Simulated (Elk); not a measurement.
## Which kernel shows the exciton? All-electron spectra of AlP (F-43m)

Wanted: ε₂ and ε(0) of AlP (F-43m) at five levels, with cost.

Main program and level: Elk 11.2.3 (patched build); PBE with a scissors shift, linear response and BSE, all-electron APW+lo.

Most raw output is cut from this account.

## 1. Starting point

The structure is cubic, space group F-43m (No. 216). Conventional cell: a = 5.473 Å, b = 5.473 Å, c = 5.473 Å, α = 90.00°, β = 90.00°, γ = 90.00°. Nearest to Al lie 4 P at 2.37 Å. Nearest to P lie 4 Al at 2.37 Å. Farther neighbours are not listed.

The cell and positions are those that the Materials Project relaxed with its own functionals (PBE, PBE+U or r2SCAN), kept fixed.

## 2. Ground state

File elk.in:

```
tasks
  0

xctype
  20

rgkmax
  8.5

gmaxvr
  18.0

lmaxapw
  10

lmaxo
  8

nxlo
  2

lorbcnd
  .true.

autolinengy
  .true.

tshift
  .false.

ngridk
  6 6 6

swidth
  0.0005

maxscl
  80

sppath
  './'

avec
  -0.0000000000 5.1712047621 5.1712047621
  5.1712047621 -0.0000000000 5.1712047621
  5.1712047621 5.1712047621 -0.0000000000

atoms
  2
  'Al.in'
  1
  0.0000000000 0.0000000000 0.0000000000
  'P.in'
  1
  0.7500000000 0.7500000000 0.7500000000
```

Started as:

```
> OMP_NUM_THREADS=8 elk > log
```

Wall time 8 s (8 threads of Arm Neoverse V2, shared host); peak memory 0.18 GiB; 42 s of CPU time.

Gap 1.59 eV, least direct gap 3.24 eV on this mesh.

## 3. TB09 potential

The TB09 potential is fitted to give wider gaps than a GGA at the cost of a density functional; the difference of the two least direct gaps sets the scissors shift.

elk.in, as its differences from that of step 2:

```diff
@@ -4,3 +4,3 @@
 xctype
-  20
+  100 208 12
 
@@ -18,9 +18,3 @@
 
-nxlo
-  2
-
 lorbcnd
-  .true.
-
-autolinengy
   .true.
@@ -37,3 +31,12 @@
 maxscl
-  80
+  35
+
+mixtype
+  3
+
+epspot
+  1.e-5
+
+epsengy
+  1.0
```

Started as:

```
> OMP_NUM_THREADS=8 elk > log
```

The job ended after 24 s (8 threads; peak memory 0.23 GiB).

Gap 2.40 eV, least direct gap 4.32 eV on this mesh. The potential's own target was not met, but the gap had settled. The shift taken is 1.077 eV.

## 4. Shifted mesh for spectra

Spectra converge faster on a mesh shifted off the symmetry points, so the states are solved again there.

elk.in, as its differences from that of step 3:

```diff
@@ -4,3 +4,3 @@
 xctype
-  100 208 12
+  20
 
@@ -18,3 +18,9 @@
 
+nxlo
+  2
+
 lorbcnd
+  .true.
+
+autolinengy
   .true.
@@ -25,3 +31,3 @@
 ngridk
-  6 6 6
+  4 4 4
 
@@ -31,12 +37,9 @@
 maxscl
-  35
+  80
 
-mixtype
-  3
+vkloff
+  0.05 0.15 0.25
 
-epspot
-  1.e-5
-
-epsengy
-  1.0
+nempty
+  10
```

Started as:

```
> OMP_NUM_THREADS=8 elk > log
```

Elapsed: 18 s, on 8 threads; peak memory 0.2 GiB.

Gap 1.70 eV, least direct gap 3.49 eV on this mesh.

## 5. Independent particles

The simplest spectrum: a sum over transitions, no local fields.

elk.in, as its differences from that of step 4:

```diff
@@ -1,3 +1,4 @@
 tasks
-  0
+  120
+  121
 
@@ -33,8 +34,2 @@
 
-swidth
-  0.0005
-
-maxscl
-  80
-
 vkloff
@@ -44,2 +39,20 @@
   10
+
+swidth
+  0.00551
+
+scissor
+  0.03957
+
+gmaxrf
+  2.5
+
+wplot
+  266 100 0
+  0.0 0.4894
+
+optcomp
+  1 1
+  2 2
+  3 3
```

Started as:

```
> OMP_NUM_THREADS=8 elk > log
```

The job ended after 1.1 s (8 threads; peak memory 0.14 GiB; 4.3 s of CPU time).

ε(0) = 8.70, tallest peak 36.5 at 5.61 eV.

## 6. RPA with local fields

Local fields come in through the Hartree kernel.

elk.in, as its differences from that of step 5:

```diff
@@ -1,4 +1,3 @@
 tasks
-  120
-  121
+  320
 
@@ -47,3 +46,3 @@
 gmaxrf
-  2.5
+  1.5
 
@@ -57,2 +56,5 @@
   3 3
+
+fxctype
+  1
```

Started as:

```
> OMP_NUM_THREADS=8 elk > log
```

Elapsed: 2.6 s, on 8 threads; peak memory 0.14 GiB; 14 s of CPU time.

ε(0) = 7.92, tallest peak 29.5 at 5.66 eV.

## 7. Bootstrap kernel

The bootstrap kernel is long-ranged and tied to the screening, and can bind an exciton.

elk.in, as its differences from that of step 6:

```diff
@@ -58,3 +58,3 @@
 fxctype
-  1
+  210
```

Started as:

```
> OMP_NUM_THREADS=8 elk > log
```

Elapsed: 1.8 s, on 8 threads; peak memory 0.13 GiB; 10 s of CPU time.

ε(0) = 8.64, tallest peak 37.7 at 4.81 eV.

## 8. Adiabatic LDA kernel

A local kernel lacks the 1/q² term that binds excitons in a solid.

elk.in, as its differences from that of step 7:

```diff
@@ -58,3 +58,3 @@
 fxctype
-  210
+  3
```

Started as:

```
> OMP_NUM_THREADS=8 elk > log
```

Elapsed: 2.9 s, on 8 threads; peak memory 0.14 GiB.

ε(0) = 8.10, tallest peak 30.9 at 5.66 eV.

## 9. Inverse dielectric matrix

The static inverse dielectric matrix screens the electron-hole attraction in the next steps.

elk.in, as its differences from that of step 8:

```diff
@@ -1,3 +1,3 @@
 tasks
-  320
+  180
 
@@ -46,3 +46,3 @@
 gmaxrf
-  1.5
+  2.5
 
@@ -56,5 +56,2 @@
   3 3
-
-fxctype
-  3
```

Started as:

```
> OMP_NUM_THREADS=8 elk > log
```

It took 19 s on 8 threads; peak memory 0.15 GiB; 2.3 min of CPU time.

## 10. BSE

Light makes an electron and a hole together. The Bethe-Salpeter equation adds their screened attraction and their exchange, in a window of bands around the gap.

elk.in, as its differences from that of step 9:

```diff
@@ -1,3 +1,5 @@
 tasks
-  180
+  185
+  186
+  187
 
@@ -57,2 +59,8 @@
 
+nvbse
+  3
+
+ncbse
+  3
+
 sppath
```

Started as:

```
> OMP_NUM_THREADS=8 elk > log
```

Wall time 19 s (8 threads); peak memory 0.25 GiB; 2.5 min of CPU time.

ε(0) = 9.42, tallest peak 44.1 at 4.26 eV; lowest state 4.172 eV.

Broadening 0.15 eV; scissors 1.08 eV from TB09; shifted mesh; transition window only; mean of xx, yy and zz. Limits: finite bands, cutoff and mesh; coarse k mesh; exciton not shown settled in the k mesh. The ε₂, BSE by photon energy; read off at these points:

```
photon energy (eV)  ε₂, BSE
              0.00        0
              0.25   0.0280
              0.50   0.0569
              0.75   0.0881
              1.00    0.123
              1.25    0.162
              1.50    0.210
              1.75    0.268
              2.00    0.342
              2.25    0.440
              2.50    0.575
              2.75    0.774
              3.00     1.09
              3.25     1.62
              3.50     2.70
              3.75     5.48
              4.00     16.9
              4.25     44.0
              4.50     35.0
              4.75     23.0
              5.00     24.2
              5.25     20.0
              5.50     11.8
              5.75     6.43
              6.00     6.36
              6.25     9.01
              6.50     8.25
              6.75     4.81
              7.00     2.70
              7.25     2.38
              7.50     2.92
              7.75     3.21
              8.00     2.75
              8.25     2.69
              8.50     2.60
              8.75     2.44
              9.00     2.39
              9.25     1.96
              9.50     1.48
              9.75     1.57
             10.00     1.29
             10.25     1.04
             10.50    0.802
             10.75    0.655
             11.00    0.579
             11.25    0.498
             11.50    0.384
             11.75    0.255
             12.00    0.211
             12.25    0.178
             12.50    0.138
             12.75    0.103
             13.00   0.0974
             13.25    0.113
```

## 11. BSE, triplet (no exchange term)

elk.in, as its differences from that of step 10:

```diff
@@ -65,2 +65,5 @@
 
+hxbse
+  .false.
+
 sppath
```

Started as:

```
> OMP_NUM_THREADS=8 elk > log
```

The job ended after 13 s (8 threads; peak memory 0.23 GiB).

The lowest triplet lies at 4.091 eV; without spin-orbit coupling triplets are dark, so no spectrum is read.

## 12. BSE, no direct term

elk.in, as its differences from that of step 11:

```diff
@@ -65,3 +65,3 @@
 
-hxbse
+hdbse
   .false.
```

Started as:

```
> OMP_NUM_THREADS=8 elk > log
```

It took 7.5 s on 8 threads; peak memory 0.22 GiB.

ε(0) = 7.82, tallest peak 30.6 at 5.71 eV; lowest state 4.586 eV.

## 13. BSE, fewer transitions

elk.in, as its differences from that of step 12:

```diff
@@ -60,9 +60,6 @@
 nvbse
-  3
+  2
 
 ncbse
-  3
-
-hdbse
-  .false.
+  2
```

Started as:

```
> OMP_NUM_THREADS=8 elk > log
```

Run time: 15 s. Hardware: 8 threads; peak memory 0.24 GiB.

ε(0) = 8.54, tallest peak 39.4 at 4.26 eV; lowest state 4.178 eV.

## 14. BSE, beyond Tamm-Dancoff

elk.in, as its differences from that of step 13:

```diff
@@ -60,6 +60,9 @@
 nvbse
-  2
+  3
 
 ncbse
-  2
+  3
+
+bsefull
+  .true.
```

Started as:

```
> OMP_NUM_THREADS=8 elk > log
```

It took 37 s on 8 threads; peak memory 0.28 GiB.

ε(0) = 9.45, tallest peak 44.5 at 4.26 eV; lowest state 4.171 eV.

## 15. BSE, another G cutoff than the screening file's

elk.in, as its differences from that of step 14:

```diff
@@ -48,3 +48,3 @@
 gmaxrf
-  2.5
+  3.5
 
@@ -64,5 +64,2 @@
   3
-
-bsefull
-  .true.
```

Started as:

```
> OMP_NUM_THREADS=8 elk > log
```

The job ended after 6.9 s (8 threads; peak memory 0.21 GiB).

The run stopped with an error after 6.9 s.

The program's words: Error(getcfgq): differing ng for q-point 1 in file EPSINV.OUT

The fault put into this input: another G cutoff than the screening file's.

## 16. The spectra together

All on the shifted 4×4×4 mesh, broadened by 0.15 eV. Times are wall times on 8 threads of Arm Neoverse V2, shared host, good to a factor of about two. BSE times leave out the screening step.

```
                          level  ε(0)  tallest peak (eV)  height  lowest state (eV)  binding (eV)   time
          independent particles  8.70               5.61    36.5                  -             -  1.1 s
          RPA with local fields  7.92               5.66    29.5                  -             -  2.6 s
               bootstrap kernel  8.64               4.81    37.7                  -             -  1.8 s
           adiabatic LDA kernel  8.10               5.66    30.9                  -             -  2.9 s
                            BSE  9.42               4.26    44.1              4.172         0.399   19 s
BSE, triplet (no exchange term)     -                  -       -              4.091         0.480   13 s
            BSE, no direct term  7.82               5.71    30.6              4.586        -0.015  7.5 s
         BSE, fewer transitions  8.54               4.26    39.4              4.178         0.393   15 s
       BSE, beyond Tamm-Dancoff  9.45               4.26    44.5              4.171         0.399   37 s
```

## 17. What came out

```yaml
pbe_gap: 1.59 eV
tb09_gap: 2.40 eV (loop not fully converged; the shift rests on it)
lowest_exciton_bse: 4.17 eV (not settled in the k mesh)
kernel_nearest_to_bse: bootstrap kernel
```

**Reading.** Judged by the weight under ε₂ up to 1 eV above the direct gap, bootstrap kernel comes nearest to BSE (76 % of it); the others hold 65 % (independent particles), 57 % (adiabatic LDA kernel) and 55 % (RPA with local fields). BSE puts the lowest exciton at 4.17 eV, 0.40 eV under the least direct gap on this mesh; one mesh cell's Coulomb term is 0.37 eV, so the binding is not shown settled. Local fields lower ε(0) from 8.70 to 7.92. BSE gives 9.42 from its narrow window of bands, against 7.82 without the direct term. No kernel puts its tallest peak under the direct gap; smaller peaks under it are not judged by this test. The variant «triplet (no exchange term)» moves the lowest state by −0.081 eV. The variant «no direct term» moves the lowest state by +0.414 eV. The variant «fewer transitions» moves the lowest state by +0.006 eV. The variant «beyond Tamm-Dancoff» moves the lowest state by under 1 meV. The mesh is coarse, so peak shapes are jagged and only trends between levels carry over. The shifted mesh breaks the symmetry, so axes that should agree can differ.

[Paths, hosts, dates, memory and timing lines, banners, echoed tables and standing remarks are left out of the program output.]

[Logs are printed without paths, hosts, clocks, repeated set-up lines and the standing remarks that a program may print on its own settings, such as how far it seeks lower states.]

[Runs of the session that timed out or met a known fault of the program may be left out.]

[Hosts, paths, dates, database ids (printed as entryN), source tags and the programs' standing remarks are cut or masked in the printed files.]
